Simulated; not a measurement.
# AlN (F-43m): Cd_Al, q = 0

How does the lattice of AlN (F-43m) respond to Cd_Al at charge 0, and which states lie at the filling edge? The model is a cell of 54 host atoms with 1 Al taken out and 1 Cd put in.

Calculated with an electronic-structure code; plane-wave PAW DFT, r2SCAN; relaxation and single points of a defect supercell.

## (1) The structure

The cell holds 54 atoms: 26 Al, 27 N and 1 Cd. Cell: a = 9.269 Å, b = 9.269 Å, c = 9.269 Å, α = 60.0°, β = 60.0°, γ = 60.0°. It derives from AlN (space group F-43m). Nearest the centre at fractional (0.333, 0.667, 0.667): Cd35 at 0.00 Å, N34 at 1.89 Å, N30 at 1.89 Å, N18 at 1.89 Å, N36 at 1.89 Å, Al23 at 3.09 Å, Al31 at 3.09 Å, Al5 at 3.09 Å.

Coordinates:

```xyz
54
Lattice="0.0000 6.5542 6.5542 6.5542 0.0000 6.5542 6.5542 6.5542 0.0000" Properties=species:S:1:pos:R:3 pbc="T T T"
Al    0.0000    0.0000    0.0000
N     1.0924    1.0924    1.0924
Al    2.1847    2.1847    0.0000
N     3.2771    3.2771    1.0924
Al    4.3695    4.3695    0.0000
N     5.4618    5.4618    1.0924
Al    2.1847    0.0000    2.1847
N     3.2771    1.0924    3.2771
Al    4.3695    2.1847    2.1847
N     5.4618    3.2771    3.2771
Al    6.5542    4.3695    2.1847
N     7.6466    5.4618    3.2771
Al    4.3695    0.0000    4.3695
N     5.4618    1.0924    5.4618
Al    6.5542    2.1847    4.3695
N     7.6466    3.2771    5.4618
Al    8.7389    4.3695    4.3695
N     9.8313    5.4618    5.4618
Al    0.0000    2.1847    2.1847
N     1.0924    3.2771    3.2771
Al    2.1847    4.3695    2.1847
N     3.2771    5.4618    3.2771
Al    4.3695    6.5542    2.1847
N     5.4618    7.6466    3.2771
Al    2.1847    2.1847    4.3695
N     3.2771    3.2771    5.4618
Al    4.3695    4.3695    4.3695
N     5.4618    5.4618    5.4618
Al    6.5542    6.5542    4.3695
N     7.6466    7.6466    5.4618
Al    4.3695    2.1847    6.5542
N     5.4618    3.2771    7.6466
Al    6.5542    4.3695    6.5542
N     7.6466    5.4618    7.6466
Cd    8.7389    6.5542    6.5542
N     9.8313    7.6466    7.6466
Al    0.0000    4.3695    4.3695
N     1.0924    5.4618    5.4618
Al    2.1847    6.5542    4.3695
N     3.2771    7.6466    5.4618
Al    4.3695    8.7389    4.3695
N     5.4618    9.8313    5.4618
Al    2.1847    4.3695    6.5542
N     3.2771    5.4618    7.6466
Al    4.3695    6.5542    6.5542
N     5.4618    7.6466    7.6466
Al    6.5542    8.7389    6.5542
N     7.6466    9.8313    7.6466
Al    4.3695    4.3695    8.7389
N     5.4618    5.4618    9.8313
Al    6.5542    6.5542    8.7389
N     7.6466    7.6466    9.8313
Al    8.7389    8.7389    8.7389
N     9.8313    9.8313    9.8313
```

The host's dielectric constants go in as inputs: 4.64 for the electrons alone, 8.51 with the ions, computed on the host (DFPT, PBEsol, on the r2SCAN cell), and a cell off the functional's own equilibrium shifts the ionic part.

The cell's shortest repeat is 9.3 Å.

The run is spin-polarised, with the moment locked to 1 μB.

## (2) Relaxation, r2SCAN

Each atom starts 0.05 Å or so off its site in a random direction: a symmetric start keeps its symmetry, and would miss off-centre moves and Jahn–Teller distortions. Forces are taken at one point at (¼, ¼, ¼). The electron count is odd, so at least one spin is unpaired; this run locks the moment at 1 μB.

Input file q0_M1.relax/input.yaml:

```yaml
crystal:
  lattice:
    - [0.0, 6.55418986, 6.55418986]
    - [6.55418986, 0.0, 6.55418986]
    - [6.55418986, 6.55418986, 0.0]
  atoms:
    - { symbol: Al, position: [0.0, 0.0, 0.0] }
    - { symbol: "N", position: [0.08333333, 0.08333333, 0.08333333] }
    - { symbol: Al, position: [0.0, 0.0, 0.33333333] }
    - { symbol: "N", position: [0.08333333, 0.08333333, 0.41666667] }
    - { symbol: Al, position: [0.0, 0.0, 0.66666667] }
    - { symbol: "N", position: [0.08333333, 0.08333333, 0.75] }
    - { symbol: Al, position: [0.0, 0.33333333, 0.0] }
    - { symbol: "N", position: [0.08333333, 0.41666667, 0.08333333] }
    - { symbol: Al, position: [0.0, 0.33333333, 0.33333333] }
    - { symbol: "N", position: [0.08333333, 0.41666667, 0.41666667] }
    - { symbol: Al, position: [0.0, 0.33333333, 0.66666667] }
    - { symbol: "N", position: [0.08333333, 0.41666667, 0.75] }
    - { symbol: Al, position: [0.0, 0.66666667, 0.0] }
    - { symbol: "N", position: [0.08333333, 0.75, 0.08333333] }
    - { symbol: Al, position: [0.0, 0.66666667, 0.33333333] }
    - { symbol: "N", position: [0.08333333, 0.75, 0.41666667] }
    - { symbol: Al, position: [0.0, 0.66666667, 0.66666667] }
    - { symbol: "N", position: [0.08333333, 0.75, 0.75] }
    - { symbol: Al, position: [0.33333333, 0.0, 0.0] }
    - { symbol: "N", position: [0.41666667, 0.08333333, 0.08333333] }
    - { symbol: Al, position: [0.33333333, 0.0, 0.33333333] }
    - { symbol: "N", position: [0.41666667, 0.08333333, 0.41666667] }
    - { symbol: Al, position: [0.33333333, 0.0, 0.66666667] }
    - { symbol: "N", position: [0.41666667, 0.08333333, 0.75] }
    - { symbol: Al, position: [0.33333333, 0.33333333, 0.0] }
    - { symbol: "N", position: [0.41666667, 0.41666667, 0.08333333] }
    - { symbol: Al, position: [0.33333333, 0.33333333, 0.33333333] }
    - { symbol: "N", position: [0.41666667, 0.41666667, 0.41666667] }
    - { symbol: Al, position: [0.33333333, 0.33333333, 0.66666667] }
    - { symbol: "N", position: [0.41666667, 0.41666667, 0.75] }
    - { symbol: Al, position: [0.33333333, 0.66666667, 0.0] }
    - { symbol: "N", position: [0.41666667, 0.75, 0.08333333] }
    - { symbol: Al, position: [0.33333333, 0.66666667, 0.33333333] }
    - { symbol: "N", position: [0.41666667, 0.75, 0.41666667] }
    - { symbol: Cd, position: [0.33333333, 0.66666667, 0.66666667] }
    - { symbol: "N", position: [0.41666667, 0.75, 0.75] }
    - { symbol: Al, position: [0.66666667, 0.0, 0.0] }
    - { symbol: "N", position: [0.75, 0.08333333, 0.08333333] }
    - { symbol: Al, position: [0.66666667, 0.0, 0.33333333] }
    - { symbol: "N", position: [0.75, 0.08333333, 0.41666667] }
    - { symbol: Al, position: [0.66666667, 0.0, 0.66666667] }
    - { symbol: "N", position: [0.75, 0.08333333, 0.75] }
    - { symbol: Al, position: [0.66666667, 0.33333333, 0.0] }
    - { symbol: "N", position: [0.75, 0.41666667, 0.08333333] }
    - { symbol: Al, position: [0.66666667, 0.33333333, 0.33333333] }
    - { symbol: "N", position: [0.75, 0.41666667, 0.41666667] }
    - { symbol: Al, position: [0.66666667, 0.33333333, 0.66666667] }
    - { symbol: "N", position: [0.75, 0.41666667, 0.75] }
    - { symbol: Al, position: [0.66666667, 0.66666667, 0.0] }
    - { symbol: "N", position: [0.75, 0.75, 0.08333333] }
    - { symbol: Al, position: [0.66666667, 0.66666667, 0.33333333] }
    - { symbol: "N", position: [0.75, 0.75, 0.41666667] }
    - { symbol: Al, position: [0.66666667, 0.66666667, 0.66666667] }
    - { symbol: "N", position: [0.75, 0.75, 0.75] }
  host:
    repeats: [3, 3, 3]
    atoms:
      - { symbol: Al, position: [0.0, 0.0, 0.0] }
      - { symbol: "N", position: [0.25, 0.25, 0.25] }
basis:
  ecutwfc: 500
  xc_grid: 2
hamiltonian:
  xc: r2scan
  pseudopotentials: { kind: paw, paw: { folder: soft_1 } }
kpoints:
  mp_grid: { grid: [1, 1, 1], shift: [0.25, 0.25, 0.25] }
magnetization:
  spin_polarized: true
  initial_magnetization: 1
  spin_locking: { lock_magnetization: hard }
scf:
  occupations: { method: fixed }
  max_iter: 100
output:
  forces: true
  charged_corrections:
    epsilon: 4.64
    static_epsilon: 8.51
    defect_position: [0.333333, 0.666667, 0.666667]
relax:
  f_tol: 0.02
  max_steps: 80
  random_displacement: { amplitude: 0.05, seed: 7410 }
checkpoint:
  write: "../q0_M1.relax.run"
  compress: false
  write_wavefunctions: true
  write_every: 100000
```

Run with:

```sh
$ dft run input.yaml --threads 4 --pin off --max-ram 7536MiB --backend cpu --events-out ev --progress --plain --runs-dir out
```

Numbers of over 12 decimals in the logs are rounded to 6 here.

Log:

```text
[... repeated set-up lines and file paths are left out, and long positions are rounded to six places ...]
Warning: This run holds its total moment fixed (magnetization.spin_locking.lock_magnetization: hard) and mixes its density by anderson or broyden (scf.mixing.algorithm, typed or taken by auto). [...]
Engine: dft, aarch64-unknown-linux-gnu
Pseudopotentials: kind: paw
Pseudopotential: Al, paw, valence charge 3, recommended cutoff 500 eV (meta_gga), soft_1/Al.paw
Pseudopotential: N, paw, valence charge 5, recommended cutoff 500 eV (meta_gga), soft_1/N.paw
Pseudopotential: Cd, paw, valence charge 20, recommended cutoff 500 eV (meta_gga), soft_1/Cd.paw
Functional definition: r2SCAN
  parameter k0 = 0.174
  parameter k1 = 0.065
  parameter a1 = 4.9479
  exchange = r2scan_x(k0 = k0, k1 = k1, a1 = a1)
  correlation = r2scan_c
Crystal: 54 atoms, lattice volume = 563.102 Å³
Basis set: ecut = 500 eV, 14331 PW (Γ), exchange–correlation on 144×144×144 points (8 copies of the dense FFT grid, shifted against one another)
Bands: 171, of which v1, the nominal top of the filled ones, is band 117 counted from 1 (116 counted from 0)
Symmetry: 1 space group operations
k-points: 1
Non-local potential: Al, projectors of the file, l = 0: 2, l = 1: 2, l = 2: 1
Non-local potential: N, projectors of the file, l = 0: 2, l = 1: 2, l = 2: 1
Non-local potential: Cd, projectors of the file, l = 0: 3, l = 1: 2, l = 2: 2, l = 3: 1
PAW form: soft (Blöchl's): semilocal exchange-correlation on the pseudo side does not see the compensation charge
PAW frozen core: Al, regenerated for the run's functional (the file was generated under x = pbe(κ = 0.804, μ = 0.219515), c = pbe(β = 0.066725))
PAW frozen core: N, regenerated for the run's functional (the file was generated under x = pbe(κ = 0.804, μ = 0.219515), c = pbe(β = 0.066725))
PAW frozen core: Cd, regenerated for the run's functional (the file was generated under x = pbe(κ = 0.804, μ = 0.219515), c = pbe(β = 0.066725))
PAW one-centre angular grid: Al, 302 points (default); XC on 160 Gauss nodes
PAW one-centre angular grid: N, 302 points (default); XC on 160 Gauss nodes
PAW one-centre angular grid: Cd, 590 points (default); XC on 160 Gauss nodes
Initial density: superposition of atomic densities (chi_scale 0.1, normalization cell, long waves kept (reshape's long-wave potential 0.36 eV rms))
Starting moments: Σ|m| = 1 μB on 54 of 54 sites
Initial wavefunctions: pseudopotential atomic-orbital guess
Functional: x = r2scan, c = r2scan; τ floored in thin density (d = 2e-4 eV/Å³)
SCF iter   1: F=—  HF=-32812.370022 eV  |F-HF|=—  |Δ(HF+E_count)|=         —  Δρ=6.85e-2 (↑6.85e-2 ↓6.73e-2)  dr2=1.34e2  dr2_τ=3.62e0  dr2_m=7.91e-2  M=1.000 μB ∫|m|=1.006 μB  β_m=1.20  ethr=3.10e-3  ⟨swp⟩=5.0  Hψ=1101  notcnv=0  defer=100
preconditioner: auto → Resta (q_TF=auto, 2.355 Å⁻¹)  ε∞=3.3  [insulator: Δε(μ)=0.103 eV  Ē_g=15.395 eV  n_scr=136 (ndim 8)  ℏωp=23.5 eV  f_vac=0.000  ε∞_Penn≈3.3]
spin=Collinear: Resta preconditioning applied to the charge; magnetization (m = ρ↑ − ρ↓) channel mixes plain (no charge-response kernel on spin).
SCF iter   2: F=—  HF=-32786.448329 eV  |F-HF|=—  |Δ(HF+E_count)|=    2.59e1  Δρ=3.69e-2 (↑3.57e-2 ↓3.69e-2)  dr2=3.63e1  dr2_τ=3.14e-1  dr2_m=2.28e-1  M=1.000 μB ∫|m|=1.255 μB  β_m=1.20  ethr=3.10e-3  ⟨swp⟩=3.0  Hψ=606  notcnv=0  defer=103  κ⁻¹=1.0e0(r=1)
SCF iter   3: F=—  HF=-32782.129404 eV  |F-HF|=—  |Δ(HF+E_count)|=    4.32e0  Δρ=1.89e-2 (↑1.89e-2 ↓1.83e-2)  dr2=5.10e0  dr2_τ=7.11e-2  dr2_m=9.52e-2  M=1.000 μB ∫|m|=1.299 μB  β_m=1.20  ethr=3.10e-3  ⟨swp⟩=2.5  Hψ=593  notcnv=0  defer=101  κ⁻¹=1.1e-1(r=2)
SCF iter   4: F=—  HF=-32782.872044 eV  |F-HF|=—  |Δ(HF+E_count)|=   7.43e-1  Δρ=1.27e-2 (↑1.26e-2 ↓1.27e-2)  dr2=1.86e0  dr2_τ=2.68e-2  dr2_m=7.71e-3  M=1.000 μB ∫|m|=1.200 μB  β_m=1.20  ethr=2.19e-3  ⟨swp⟩=2.5  Hψ=415  notcnv=0  defer=105  κ⁻¹=1.0e-2(r=3)
SCF iter   5: F=—  HF=-32783.062978 eV  |F-HF|=—  |Δ(HF+E_count)|=   1.91e-1  Δρ=6.05e-3 (↑4.93e-3 ↓6.05e-3)  dr2=3.77e-1  dr2_τ=5.61e-3  dr2_m=1.49e-2  M=1.000 μB ∫|m|=1.162 μB  β_m=1.20  ethr=7.98e-4  ⟨swp⟩=2.0  Hψ=305  notcnv=0  defer=104  κ⁻¹=3.7e-3(r=4)
SCF iter   6: F=—  HF=-32783.095969 eV  |F-HF|=—  |Δ(HF+E_count)|=   3.30e-2  Δρ=3.40e-3 (↑2.37e-3 ↓3.40e-3)  dr2=1.18e-1  dr2_τ=1.01e-3  dr2_m=4.42e-3  M=1.000 μB ∫|m|=1.162 μB  β_m=1.20  ethr=1.62e-4  ⟨swp⟩=2.0  Hψ=442  notcnv=0  defer=105  κ⁻¹=1.1e-3(r=5)
SCF iter   7: F=—  HF=-32783.114094 eV  |F-HF|=—  |Δ(HF+E_count)|=   1.81e-2  Δρ=4.24e-3 (↑1.90e-3 ↓4.24e-3)  dr2=1.23e-1  dr2_τ=1.27e-3  dr2_m=1.25e-2  M=1.000 μB ∫|m|=1.162 μB  β_m=1.20  ethr=5.08e-5  ⟨swp⟩=2.5  Hψ=443  notcnv=0  defer=105  κ⁻¹=3.2e-4(r=6)
SCF iter   8: F=—  HF=-32783.119136 eV  |F-HF|=—  |Δ(HF+E_count)|=   5.04e-3  Δρ=4.61e-3 (↑1.89e-3 ↓4.61e-3)  dr2=1.46e-1  dr2_τ=1.47e-3  dr2_m=1.56e-2  M=1.000 μB ∫|m|=1.158 μB  β_m=1.20  ethr=5.08e-5  ⟨swp⟩=1.5  Hψ=301  notcnv=0  defer=105  κ⁻¹=1.1e-5(r=7)
SCF iter   9: F=—  HF=-32783.117646 eV  |F-HF|=—  |Δ(HF+E_count)|=   1.49e-3  Δρ=4.61e-3 (↑1.90e-3 ↓4.61e-3)  dr2=1.45e-1  dr2_τ=1.63e-3  dr2_m=1.69e-2  M=1.000 μB ∫|m|=1.164 μB  β_m=1.20  ethr=5.08e-5  ⟨swp⟩=2.0  Hψ=244  notcnv=0  defer=100  κ⁻¹=7.2e-6(r=8)
[...]
relax step   4: F+E_penalty+E_count = -32786.97152423 eV  Δ(F+E_penalty+E_count) = -2.261e-1 eV  max|allowed force component| = 2.490e-1 eV/Å  Δτ_max = 0.1952 Å  (10 SCF iters, dr2 threshold 1.00e-4 eV, accepted)
relax step   5: F+E_penalty+E_count = -32786.99011559 eV  Δ(F+E_penalty+E_count) = -1.859e-2 eV  max|allowed force component| = 3.623e-2 eV/Å  Δτ_max = 0.0332 Å  (10 SCF iters, dr2 threshold 3.88e-6 eV, accepted)
relax step   6: F+E_penalty+E_count = -32786.99096407 eV  Δ(F+E_penalty+E_count) = -8.485e-4 eV  max|allowed force component| = 1.306e-2 eV/Å  Δτ_max = 0.0083 Å  (9 SCF iters, accepted)
relax step   7: F+E_penalty+E_count = -32786.99103963 eV  Δ(F+E_penalty+E_count) = -7.556e-5 eV  max|allowed force component| = 7.157e-3 eV/Å  Δτ_max = 0.0026 Å  (9 SCF iters, accepted)
[...]
relax step   8: F+E_penalty+E_count = -32786.99105096 eV  Δ(F+E_penalty+E_count) = -1.133e-5 eV  max|allowed force component| = 3.566e-3 eV/Å  Δτ_max = 0.0004 Å  (7 SCF iters, accepted)
NSCF: frozen V_eff on 1 k-points
the band table was solved once a step of the walk had ended and its energy, with any forces and stress, was formed, with the checks that follow a solve (1910 applications of the Hamiltonian). They found nothing against the state; [...]
iter 1 solved again at ethr=2.91e-12 eV; its pass at ethr=3.10e-3 eV (dr2=6.78e-9 eV) is discarded
SCF iter   1: F=—  HF=-32786.991051 eV  |F-HF|=—  |Δ(HF+E_count)|=         —  Δρ=6.79e-7 (↑6.59e-7 ↓6.79e-7)  dr2=6.79e-9  dr2_τ=5.67e-11  dr2_m=4.41e-11  M=1.000 μB ∫|m|=1.188 μB  β_m=1.20  ethr=2.91e-12  ⟨swp⟩=1.5  Hψ=953  notcnv=0
SCF iter   2: F=-32786.991051 eV  HF=-32786.991051 eV  |F-HF|=5.31e-10  |Δ(HF+E_count)|=  6.77e-10  Δρ=5.08e-7 (↑4.86e-7 ↓5.08e-7)  dr2=3.80e-9  dr2_τ=2.98e-11  dr2_m=6.28e-12  M=1.000 μB ∫|m|=1.188 μB  ethr=2.91e-12  ⟨swp⟩=2.0  Hψ=581  notcnv=0
SCF 9 converged in 2 iterations: F = -32786.991051 eV  dr2 = 3.80e-9
NSCF: frozen V_eff on 1 k-points
the band table was solved once a step of the walk had ended and its energy, with any forces and stress, was formed, with the checks that follow a solve (1319 applications of the Hamiltonian). They found nothing against the state; [...]
SCF converged after 2 iterations
Stability not checked: this state was not tested for a lower state beside it, because the mixer in use, unlike msr1, does not test its closes by its own steps (another_mixer; see scf.mixing.algorithm and scf.lower_state_search)
Magnetization: 1.0000 μB (117.0000 up, 116.0000 down)
Absolute magnetization: 1.1946 μB (∫|ρ↑−ρ↓|, with the PAW one-centre terms)
Spin contamination: 0.0073 ħ² per cell (⟨S²⟩ above its minimum at these occupations)
Per-site moments (μB) at R_I (Å): [(-1.4367845256519728e-5, 0.779402), (-0.000243793, 0.779866), (1.4731329086901427e-5, 0.779491), [... 51 left out ...]
Free energy (F): -32786.991051 eV
Harris-Foulkes:  -32786.991051 eV  (|F-HF|=5.31e-10)
Internal energy: -32786.991051 eV  (E = F + TS)
E sigma→0 (E₀):  -32786.991051 eV
Fermi energy:    7.801668 (↑ 7.619729, ↓ 7.801668) eV
--- Per-component energies (eV) ---
  E_band       = -136.861007
  E_kinetic    = 4691.222025
  E_local      = -10422.911301  (includes V_loc(G=0)·N_el)
  E_nonlocal   = 1291.615914
  E_hartree    = 4364.526357
  E_xc         = -2715.067131
  E_vxc        = -3369.461897  (∫ρ·V_xc dr)
  E_paw        = -19981.696350  (= ΣΔE_a)
  E_vpaw       = -1239.334061  (= ΣTr[D̂ρ^β])
  E_aug_tail   = -0.000209  (compensation charges beyond the density's cutoff)
  E_vtau       = 182.955495  (kinetic-family band-sum trace: ∫τ·v_τ [+ j·A + Jᵃ·Aᵃ] dr)
  E_ewald      = -10011.754530
  E_core_change = -2.925825  (= ΣΔE_core)
  E_smearing   = -0.000000  (= −TS)
  E_closure    = 0.000000  (closes the sum)
  Σ components = -32786.991051   (vs F -32786.991051, Δ=0.00e0)
--- Forces (eV/Å), atoms counted from 1 ---
  atom   1  Al     0.00046645    -0.00001813     0.00009419
  atom   2  N     -0.00016780     0.00031002    -0.00035679
  [... 2 atoms left out ...]
  atom   5  Al     0.00079440    -0.00100080     0.00347668
  [... 7 atoms left out ...]
  atom  13  Al     0.00041856     0.00224536    -0.00063602
  [... 4 atoms left out ...]
  atom  18  N      0.00045637    -0.00019364    -0.00192015
  [... 4 atoms left out ...]
  atom  23  Al     0.00040660    -0.00003833     0.00113732
  [... 6 atoms left out ...]
  atom  30  N      0.00144227    -0.00038534    -0.00111292
  atom  31  Al     0.00003080     0.00049518     0.00004379
  [... 2 atoms left out ...]
  atom  34  N      0.00126977    -0.00011548    -0.00050067
  atom  35  Cd    -0.00000850    -0.00075621     0.00111073
  atom  36  N      0.00038831     0.00048980    -0.00013943
  [... 16 atoms left out ...]
  atom  53  Al    -0.00007760    -0.00040816    -0.00012296
  [... 1 atom left out ...]
  max |Σ_I F_I| component: 6.64e-3 eV/Å
--- Band table (eV) ---
  k-point 0 ↑: bands = ["-96.1371", "-56.4024", "-56.2628", "-56.2147", [... 163 left out ...] "18.4913", "18.5780", "19.0558", "19.1901"]
  k-point 0 ↓: bands = ["-96.0691", "-56.2999", "-56.2030", "-56.1816", [... 163 left out ...] "18.5405", "18.5924", "19.0643", "19.1977"]
--- Relaxed structure (8 steps of the walk, 8 accepted, 0 SCFs on fresh bases) ---
  F+E_penalty+E_count = -32786.99105096 eV   max|allowed force component| = 3.566e-3 eV/Å
  atoms:
    - { symbol: Al, position: [0.000136, -0.000222, -0.000387] }
    - { symbol: N, position: [0.083528, 0.083897, 0.083066] }
    [... 2 atoms left out ...]
    - { symbol: Al, position: [-0.001482, 0.001876, 0.666348] }
    [... 7 atoms left out ...]
    - { symbol: Al, position: [-0.003907, 0.667685, 0.002626] }
    [... 4 atoms left out ...]
    - { symbol: N, position: [0.052214, 0.758557, 0.761078] }
    [... 4 atoms left out ...]
    - { symbol: Al, position: [0.334179, 0.001435, 0.667026] }
    [... 6 atoms left out ...]
    - { symbol: N, position: [0.428563, 0.379831, 0.761346] }
    - { symbol: Al, position: [0.333620, 0.668368, 0.001386] }
    [... 2 atoms left out ...]
    - { symbol: N, position: [0.428301, 0.758544, 0.384957] }
    - { symbol: Cd, position: [0.333062, 0.669876, 0.665867] }
    - { symbol: N, position: [0.427848, 0.760325, 0.760669] }
    [... 16 atoms left out ...]
    - { symbol: Al, position: [0.668565, 0.668355, 0.666465] }
    [... 1 atom left out ...]
```

Elapsed: 3.5 min, on 4 threads of Arm Neoverse V1, shared host; peak memory 1.9 GiB; 14 min of CPU time.

Step by step:

```tsv
step	energy less that of the first step (eV)	largest force component (eV/Å)
1	0.0000	4.2795
2	-3.0442	1.5027
3	-3.5982	1.5807
4	-3.8243	0.2490
5	-3.8429	0.0362
6	-3.8438	0.0131
7	-3.8438	0.0072
8	-3.8438	0.0036
```

The atoms that moved most (Å, from the sites as typed, ahead of the random displacement, the mean shift of all atoms taken out):

```tsv
atom	dx	dy	dz	length
N30	-0.166	0.154	-0.165	0.280
N36	0.139	0.145	0.139	0.244
N34	-0.150	-0.130	0.130	0.238
N18	0.130	-0.130	-0.150	0.237
Al29	-0.041	-0.029	-0.041	0.065
Al47	-0.033	0.028	0.032	0.054
Al25	0.032	0.028	-0.033	0.054
Al33	-0.023	-0.025	0.002	0.035
```

The largest force component ends at 0.0036 eV/Å, within the tolerance of 0.02 eV/Å. The energy fell by 3.84 eV, counted from the randomly displaced start.

Neighbours of Cd35 at the end:

```tsv
atom	distance (Å)
N36	2.119
N18	2.126
N34	2.126
N30	2.195
Al23	3.084
Al21	3.089
Al5	3.089
Al53	3.106
Al31	3.106
Al13	3.122
Al51	3.123
Al17	3.132
Al33	3.132
Al25	3.149
Al47	3.149
```

[end of part 1 of 2]

[Logs are printed without paths, hosts, clocks, repeated set-up lines and the standing remarks that a program may print on its own settings, such as how far it seeks lower states.]

[Hosts, paths, dates, database ids (printed as entryN), source tags and the programs' standing remarks are cut or masked in the printed files.]

[A defect's name tells the site on which it was built; relaxed atoms can leave that site.]

[For some hosts the program warned that the k-mesh of the response run may be too coarse for force constants and the static dielectric constant; such warnings are not shown here.]
